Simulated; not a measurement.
# ZnS: band edges against volume

How do the gap and the masses of ZnS follow its volume? The cell was relaxed beforehand at this level; its volume lies 0.7 % under that of the starting entry.

Program: an electronic-structure code. Level of theory: DFT r2SCAN, scalar-relativistic, plane waves, PAW; PAW set soft_1. Results are calculated unless marked as measured.

Report form: the programs' logs are mostly left out.

The database entry behind the starting cell differs from later determinations by our own check (about 0.1 % short), so it need not match the best structure at ambient conditions.

### Step 1. The starting structure

The structure is cubic, space group F-43m (No. 216). Conventional cell: a = 5.391 Å, b = 5.391 Å, c = 5.391 Å, α = 90.00°, β = 90.00°, γ = 90.00°. Nearest to Zn lie 4 S at 2.33 Å. Nearest to S lie 4 Zn at 2.33 Å. Farther neighbours and most contacts between anions are not listed.

### Step 2. Tighter thresholds

The runs that follow take small differences, which need a base closer to rest than an ordinary relaxation gives.

Contents of input.yaml:

```yaml
crystal:
  lattice:
    - [0.0, 2.695386903, 2.695386903]
    - [2.695386903, 0.0, 2.695386903]
    - [2.695386903, 2.695386903, 0.0]
  atoms:
    - { symbol: Zn, position: [0.75, 0.75, 0.75] }
    - { symbol: S, position: [0.0, 0.0, 0.0] }
kpoints:
  mp_grid: { grid: [6, 6, 6] }
hamiltonian:
  xc: r2scan
  pseudopotentials: { kind: paw, paw: { folder: soft_1 } }
scf:
  occupations: { method: fixed }
output:
  forces: true
  stress: true
  eigenvalues: true
relax:
  adjacent_minimum: "off"
  f_tol: 0.001
  max_steps: 60
  cell: { stress_tol: 0.01 }
```

Launch:

```
$ dft run input.yaml --threads 4 --pin off --max-ram 9216MiB --backend cpu --events-out ev --progress --plain --runs-dir out
```

Run time: 1.6 s. Hardware: 4 threads of Arm Neoverse V2, shared host; peak memory 0.45 GiB; 5.3 s of CPU time.

Little changed from the start: no atom moved by 0.005 Å and no cell edge by 0.1 %.

This step gave:

| Quantity | Value |
| --- | --- |
| free energy | -4233.4497 eV |
| pressure | 1.93e-4 GPa |
| energy per atom | -2116.7248 eV |
| volume per atom | 19.58 Å³/atom |
| VBM k | 0, 0, 0 |
| CBM k | 0, 0, 0 |
| gap on the ground-state mesh | 2.695 eV |
| direct gap on the ground-state mesh | 2.695 eV |

### Step 3. Cell, V/V0 = 1

A self-consistent run at this geometry gives its density, potential and energy.

The unstrained member of the series.

input.yaml, the sections that differ from step 2:

```yaml
scf:
  occupations: { method: gaussian, width: 0.02 }
# crystal, kpoints, hamiltonian, output: as in step 2
# relax: removed
```

Run time: 0.81 s. Hardware: 4 threads; peak memory 0.43 GiB.

The pressure is 0.00 GPa.

The run ends at a pressure of 0.00 GPa.

### Step 4. Band edges, V/V0 = 1

The curvature is taken from levels at small steps around each extremum, in 13 directions and at two step lengths.

input.yaml, the sections that differ from step 3:

```yaml
scf:
  occupations: { method: gaussian, width: 0.01 }
  n_extra_bands: 8
output:
  eigenvalues: true
  eigenstates:
    kpoints:
      - [0.0, 0.0, 0.0]
      - [0.0, 0.003431873, 0.003431873]
      - [0.003431873, 0.0, 0.003431873]
      - [0.003431873, 0.003431873, 0.0]
      - [0.002426701, 0.002426701, 0.004853402]
      - [-0.002426701, 0.002426701, 0.0]
      - [0.002426701, 0.004853402, 0.002426701]
      - [-0.002426701, 0.0, 0.002426701]
      [... 98 more points cut here ...]
checkpoint:
  read: start.run
  write: ck
  compress: false
  write_wavefunctions: false
  write_every: 100000
# crystal, kpoints, hamiltonian: as in step 3
```

It took 2.3 s on 4 threads; peak memory 0.4 GiB.

Principal masses from central differences at 0.008 and 0.03 1/Å; none where several bands meet, where no mass tensor could be fitted or where the gap at the point is too small for a parabola. Band extrema:

```csv
band,point,k1,k2,k3,valleys in the zone,degeneracy,E - E_VBM (eV),direct gap there (eV),m1 (m_e),m2 (m_e),m3 (m_e),DOS mass of one valley (m_e),conductivity mass (m_e),non-parabolicity (1/eV)
conduction,Γ,0,0,0,1,1,2.695,2.695,0.193,0.193,0.193,0.193,0.193,-
valence,Γ,0,0,0,1,3,0,2.695,-,-,-,-,-,-
```

The gap is 2.695 eV. Spin–orbit coupling, left out, would remix the top valence bands.

### Step 5. Cell, V/V0 = 0.98

The volume is imposed; shape and ions relax where symmetry leaves them free.

The cell differs from the one that the last finished run ended in (a 3.812 → 3.786 Å, b 3.812 → 3.786 Å, c 3.812 → 3.786 Å).

input.yaml, the sections that differ from step 4:

```yaml
crystal:
  lattice:
    - [0.0, 2.6772965129, 2.6772965129]
    - [2.6772965129, 0.0, 2.6772965129]
    - [2.6772965129, 2.6772965129, 0.0]
  atoms:
    - { symbol: Zn, position: [0.75, 0.75, 0.75] }
    - { symbol: S, position: [0.0, 0.0, 0.0] }
scf:
  occupations: { method: gaussian, width: 0.02 }
output:
  forces: true
  stress: true
  eigenvalues: true
# kpoints, hamiltonian: as in step 4
# checkpoint: removed
```

Wall time 0.81 s (4 threads); peak memory 0.43 GiB.

The pressure is 1.65 GPa.

The run ends at a pressure of 1.65 GPa.

### Step 6. Band edges, V/V0 = 0.98

input.yaml, the sections that differ from step 5:

```yaml
scf:
  occupations: { method: gaussian, width: 0.01 }
  n_extra_bands: 8
output:
  eigenvalues: true
  eigenstates:
    kpoints:
      - [0.0, 0.0, 0.0]
      - [0.0, 0.00340884, 0.00340884]
      - [0.00340884, 0.0, 0.00340884]
      - [0.00340884, 0.00340884, 0.0]
      - [0.002410414, 0.002410414, 0.004820827]
      - [-0.002410414, 0.002410414, 0.0]
      - [0.002410414, 0.004820827, 0.002410414]
      - [-0.002410414, 0.0, 0.002410414]
      [... 98 more points cut here ...]
checkpoint:
  read: start.run
  write: ck
  compress: false
  write_wavefunctions: false
  write_every: 100000
# crystal, kpoints, hamiltonian: as in step 5
```

It took 2.3 s on 4 threads; peak memory 0.4 GiB; 8.4 s of CPU time.

Principal masses from central differences at 0.008 and 0.03 1/Å; none where several bands meet, where no mass tensor could be fitted or where the gap at the point is too small for a parabola. Band extrema:

```csv
band,point,k1,k2,k3,valleys in the zone,degeneracy,E - E_VBM (eV),direct gap there (eV),m1 (m_e),m2 (m_e),m3 (m_e),DOS mass of one valley (m_e),conductivity mass (m_e),non-parabolicity (1/eV)
conduction,Γ,0,0,0,1,1,2.788,2.788,0.196,0.196,0.196,0.196,0.196,-
valence,Γ,0,0,0,1,3,0,2.788,-,-,-,-,-,-
```

The gap is 2.788 eV, +93 meV against the first member of the series.

### Step 7. Cell, V/V0 = 1.02

The cell differs from the one that the last finished run ended in (a 3.786 → 3.837 Å, b 3.786 → 3.837 Å, c 3.786 → 3.837 Å).

input.yaml, the sections that differ from step 6:

```yaml
crystal:
  lattice:
    - [0.0, 2.7132376676, 2.7132376676]
    - [2.7132376676, 0.0, 2.7132376676]
    - [2.7132376676, 2.7132376676, 0.0]
  atoms:
    - { symbol: Zn, position: [0.75, 0.75, 0.75] }
    - { symbol: S, position: [0.0, 0.0, 0.0] }
scf:
  occupations: { method: gaussian, width: 0.02 }
output:
  forces: true
  stress: true
  eigenvalues: true
# kpoints, hamiltonian: as in step 6
# checkpoint: removed
```

It took 0.81 s on 4 threads; peak memory 0.43 GiB; 2.5 s of CPU time.

The pressure is -1.48 GPa.

The run ends at a pressure of -1.48 GPa.

### Step 8. Band edges, V/V0 = 1.02

input.yaml, the sections that differ from step 7:

```yaml
scf:
  occupations: { method: gaussian, width: 0.01 }
  n_extra_bands: 8
output:
  eigenvalues: true
  eigenstates:
    kpoints:
      - [0.0, 0.0, 0.0]
      - [0.0, 0.003454601, 0.003454601]
      - [0.003454601, 0.0, 0.003454601]
      - [0.003454601, 0.003454601, 0.0]
      - [0.002442772, 0.002442772, 0.004885544]
      - [-0.002442772, 0.002442772, 0.0]
      - [0.002442772, 0.004885544, 0.002442772]
      - [-0.002442772, 0.0, 0.002442772]
      [... 98 more points cut here ...]
checkpoint:
  read: start.run
  write: ck
  compress: false
  write_wavefunctions: false
  write_every: 100000
# crystal, kpoints, hamiltonian: as in step 7
```

The job ended after 2.3 s (4 threads; peak memory 0.4 GiB).

Principal masses from central differences at 0.008 and 0.03 1/Å; none where several bands meet, where no mass tensor could be fitted or where the gap at the point is too small for a parabola. Band extrema:

```csv
band,point,k1,k2,k3,valleys in the zone,degeneracy,E - E_VBM (eV),direct gap there (eV),m1 (m_e),m2 (m_e),m3 (m_e),DOS mass of one valley (m_e),conductivity mass (m_e),non-parabolicity (1/eV)
conduction,Γ,0,0,0,1,1,2.605,2.605,0.19,0.19,0.19,0.19,0.19,-
valence,Γ,0,0,0,1,3,0,2.605,-,-,-,-,-,-
```

The gap is 2.605 eV, -91 meV against the first member of the series.

### Step 9. Cell, V/V0 = 0.96

The cell differs from the one that the last finished run ended in (a 3.837 → 3.760 Å, b 3.837 → 3.760 Å, c 3.837 → 3.760 Å).

input.yaml, the sections that differ from step 8:

```yaml
crystal:
  lattice:
    - [0.0, 2.6589582901, 2.6589582901]
    - [2.6589582901, 0.0, 2.6589582901]
    - [2.6589582901, 2.6589582901, 0.0]
  atoms:
    - { symbol: Zn, position: [0.75, 0.75, 0.75] }
    - { symbol: S, position: [0.0, 0.0, 0.0] }
scf:
  occupations: { method: gaussian, width: 0.02 }
output:
  forces: true
  stress: true
  eigenvalues: true
# kpoints, hamiltonian: as in step 8
# checkpoint: removed
```

The job ended after 0.82 s (4 threads; peak memory 0.43 GiB).

The pressure is 3.48 GPa.

The run ends at a pressure of 3.48 GPa.

### Step 10. Band edges, V/V0 = 0.96

input.yaml, the sections that differ from step 9:

```yaml
scf:
  occupations: { method: gaussian, width: 0.01 }
  n_extra_bands: 8
output:
  eigenvalues: true
  eigenstates:
    kpoints:
      - [0.0, 0.0, 0.0]
      - [0.0, 0.003385491, 0.003385491]
      - [0.003385491, 0.0, 0.003385491]
      - [0.003385491, 0.003385491, 0.0]
      - [0.002393904, 0.002393904, 0.004787807]
      - [-0.002393904, 0.002393904, 0.0]
      - [0.002393904, 0.004787807, 0.002393904]
      - [-0.002393904, 0.0, 0.002393904]
      [... 98 more points cut here ...]
checkpoint:
  read: start.run
  write: ck
  compress: false
  write_wavefunctions: false
  write_every: 100000
# crystal, kpoints, hamiltonian: as in step 9
```

The job ended after 2.3 s (4 threads; peak memory 0.4 GiB; 8.3 s of CPU time).

Principal masses from central differences at 0.008 and 0.03 1/Å; none where several bands meet, where no mass tensor could be fitted or where the gap at the point is too small for a parabola. Band extrema:

```csv
band,point,k1,k2,k3,valleys in the zone,degeneracy,E - E_VBM (eV),direct gap there (eV),m1 (m_e),m2 (m_e),m3 (m_e),DOS mass of one valley (m_e),conductivity mass (m_e),non-parabolicity (1/eV)
conduction,Γ,0,0,0,1,1,2.885,2.885,0.2,0.2,0.2,0.2,0.2,-
valence,Γ,0,0,0,1,3,0,2.885,-,-,-,-,-,-
```

The gap is 2.885 eV, +190 meV against the first member of the series.

### Step 11. Cell, V/V0 = 1.04

The cell differs from the one that the last finished run ended in (a 3.760 → 3.862 Å, b 3.760 → 3.862 Å, c 3.760 → 3.862 Å).

input.yaml, the sections that differ from step 10:

```yaml
crystal:
  lattice:
    - [0.0, 2.7308565877, 2.7308565877]
    - [2.7308565877, 0.0, 2.7308565877]
    - [2.7308565877, 2.7308565877, 0.0]
  atoms:
    - { symbol: Zn, position: [0.75, 0.75, 0.75] }
    - { symbol: S, position: [0.0, 0.0, 0.0] }
scf:
  occupations: { method: gaussian, width: 0.02 }
output:
  forces: true
  stress: true
  eigenvalues: true
# kpoints, hamiltonian: as in step 10
# checkpoint: removed
```

It took 0.84 s on 4 threads; peak memory 0.43 GiB.

The pressure is -2.82 GPa.

The run ends at a pressure of -2.82 GPa.

### Step 12. Band edges, V/V0 = 1.04

input.yaml, the sections that differ from step 11:

```yaml
scf:
  occupations: { method: gaussian, width: 0.01 }
  n_extra_bands: 8
output:
  eigenvalues: true
  eigenstates:
    kpoints:
      - [0.0, 0.0, 0.0]
      - [0.0, 0.003477035, 0.003477035]
      - [0.003477035, 0.0, 0.003477035]
      - [0.003477035, 0.003477035, 0.0]
      - [0.002458635, 0.002458635, 0.004917269]
      - [-0.002458635, 0.002458635, 0.0]
      - [0.002458635, 0.004917269, 0.002458635]
      - [-0.002458635, 0.0, 0.002458635]
      [... 98 more points cut here ...]
checkpoint:
  read: start.run
  write: ck
  compress: false
  write_wavefunctions: false
  write_every: 100000
# crystal, kpoints, hamiltonian: as in step 11
```

Run time: 2.4 s. Hardware: 4 threads; peak memory 0.41 GiB; 8.9 s of CPU time.

Principal masses from central differences at 0.008 and 0.03 1/Å; none where several bands meet, where no mass tensor could be fitted or where the gap at the point is too small for a parabola. Band extrema:

```csv
band,point,k1,k2,k3,valleys in the zone,degeneracy,E - E_VBM (eV),direct gap there (eV),m1 (m_e),m2 (m_e),m3 (m_e),DOS mass of one valley (m_e),conductivity mass (m_e),non-parabolicity (1/eV)
conduction,Γ,0,0,0,1,1,2.517,2.517,0.187,0.187,0.187,0.187,0.187,-
valence,Γ,0,0,0,1,3,0,2.517,-,-,-,-,-,-
```

The gap is 2.517 eV, -179 meV against the first member of the series.

### Step 13. Cell, V/V0 = 0.94

The cell differs from the one that the last finished run ended in (a 3.862 → 3.734 Å, b 3.862 → 3.734 Å, c 3.862 → 3.734 Å).

input.yaml, the sections that differ from step 12:

```yaml
crystal:
  lattice:
    - [0.0, 2.6403635678, 2.6403635678]
    - [2.6403635678, 0.0, 2.6403635678]
    - [2.6403635678, 2.6403635678, 0.0]
  atoms:
    - { symbol: Zn, position: [0.75, 0.75, 0.75] }
    - { symbol: S, position: [0.0, 0.0, 0.0] }
scf:
  occupations: { method: gaussian, width: 0.02 }
output:
  forces: true
  stress: true
  eigenvalues: true
# kpoints, hamiltonian: as in step 12
# checkpoint: removed
```

Elapsed: 0.87 s, on 4 threads; peak memory 0.42 GiB; 2.6 s of CPU time.

The pressure is 5.52 GPa.

The run ends at a pressure of 5.52 GPa.

### Step 14. Band edges, V/V0 = 0.94

input.yaml, the sections that differ from step 13:

```yaml
scf:
  occupations: { method: gaussian, width: 0.01 }
  n_extra_bands: 8
output:
  eigenvalues: true
  eigenstates:
    kpoints:
      - [0.0, 0.0, 0.0]
      - [0.0, 0.003361815, 0.003361815]
      - [0.003361815, 0.0, 0.003361815]
      - [0.003361815, 0.003361815, 0.0]
      - [0.002377162, 0.002377162, 0.004754325]
      - [-0.002377162, 0.002377162, 0.0]
      - [0.002377162, 0.004754325, 0.002377162]
      - [-0.002377162, 0.0, 0.002377162]
      [... 98 more points cut here ...]
checkpoint:
  read: start.run
  write: ck
  compress: false
  write_wavefunctions: false
  write_every: 100000
# crystal, kpoints, hamiltonian: as in step 13
```

It took 2.3 s on 4 threads; peak memory 0.4 GiB; 8.3 s of CPU time.

Principal masses from central differences at 0.008 and 0.03 1/Å; none where several bands meet, where no mass tensor could be fitted or where the gap at the point is too small for a parabola. Band extrema:

```csv
band,point,k1,k2,k3,valleys in the zone,degeneracy,E - E_VBM (eV),direct gap there (eV),m1 (m_e),m2 (m_e),m3 (m_e),DOS mass of one valley (m_e),conductivity mass (m_e),non-parabolicity (1/eV)
conduction,Γ,0,0,0,1,1,2.984,2.984,0.203,0.203,0.203,0.203,0.203,-
valence,Γ,0,0,0,1,3,0,2.984,-,-,-,-,-,-
```

The gap is 2.984 eV, +289 meV against the first member of the series.

### Step 15. Cell, V/V0 = 1.06

The cell differs from the one that the last finished run ended in (a 3.734 → 3.887 Å, b 3.734 → 3.887 Å, c 3.734 → 3.887 Å).

input.yaml, the sections that differ from step 14:

```yaml
crystal:
  lattice:
    - [0.0, 2.7482510477, 2.7482510477]
    - [2.7482510477, 0.0, 2.7482510477]
    - [2.7482510477, 2.7482510477, 0.0]
  atoms:
    - { symbol: Zn, position: [0.75, 0.75, 0.75] }
    - { symbol: S, position: [0.0, 0.0, 0.0] }
scf:
  occupations: { method: gaussian, width: 0.02 }
output:
  forces: true
  stress: true
  eigenvalues: true
# kpoints, hamiltonian: as in step 14
# checkpoint: removed
```

The job ended after 0.84 s (4 threads; peak memory 0.43 GiB; 2.6 s of CPU time).

The pressure is -4.02 GPa.

The run ends at a pressure of -4.02 GPa.

### Step 16. Band edges, V/V0 = 1.06

input.yaml, the sections that differ from step 15:

```yaml
scf:
  occupations: { method: gaussian, width: 0.01 }
  n_extra_bands: 8
output:
  eigenvalues: true
  eigenstates:
    kpoints:
      - [0.0, 0.0, 0.0]
      - [0.0, 0.003499182, 0.003499182]
      - [0.003499182, 0.0, 0.003499182]
      - [0.003499182, 0.003499182, 0.0]
      - [0.002474295, 0.002474295, 0.004948591]
      - [-0.002474295, 0.002474295, 0.0]
      - [0.002474295, 0.004948591, 0.002474295]
      - [-0.002474295, 0.0, 0.002474295]
      [... 98 more points cut here ...]
checkpoint:
  read: start.run
  write: ck
  compress: false
  write_wavefunctions: false
  write_every: 100000
# crystal, kpoints, hamiltonian: as in step 15
```

Run time: 2.5 s. Hardware: 4 threads; peak memory 0.41 GiB; 9 s of CPU time.

Principal masses from central differences at 0.008 and 0.03 1/Å; none where several bands meet, where no mass tensor could be fitted or where the gap at the point is too small for a parabola. Band extrema:

```csv
band,point,k1,k2,k3,valleys in the zone,degeneracy,E - E_VBM (eV),direct gap there (eV),m1 (m_e),m2 (m_e),m3 (m_e),DOS mass of one valley (m_e),conductivity mass (m_e),non-parabolicity (1/eV)
conduction,Γ,0,0,0,1,1,2.431,2.431,0.184,0.184,0.184,0.184,0.184,-
valence,Γ,0,0,0,1,3,0,2.431,-,-,-,-,-,-
```

The gap is 2.431 eV, -264 meV against the first member of the series.

### Step 17. Cell, V/V0 = 0.91

The cell differs from the one that the last finished run ended in (a 3.887 → 3.694 Å, b 3.887 → 3.694 Å, c 3.887 → 3.694 Å).

input.yaml, the sections that differ from step 16:

```yaml
crystal:
  lattice:
    - [0.0, 2.6119703612, 2.6119703612]
    - [2.6119703612, 0.0, 2.6119703612]
    - [2.6119703612, 2.6119703612, 0.0]
  atoms:
    - { symbol: Zn, position: [0.75, 0.75, 0.75] }
    - { symbol: S, position: [0.0, 0.0, 0.0] }
scf:
  occupations: { method: gaussian, width: 0.02 }
output:
  forces: true
  stress: true
  eigenvalues: true
# kpoints, hamiltonian: as in step 16
# checkpoint: removed
```

Run time: 0.79 s. Hardware: 4 threads; peak memory 0.39 GiB.

The pressure is 9.03 GPa.

The run ends at a pressure of 9.03 GPa.

(Continued in part 2 of 2.)

[Launcher and loader lines and one remark on files are left out of these logs.]

[Logs are printed without paths, hosts, clocks, repeated set-up lines and the standing remarks that a program may print on its own settings, such as how far it seeks lower states.]

[Hosts, paths, dates, database ids (printed as entryN), source tags and the programs' standing remarks are cut or masked in the printed files.]
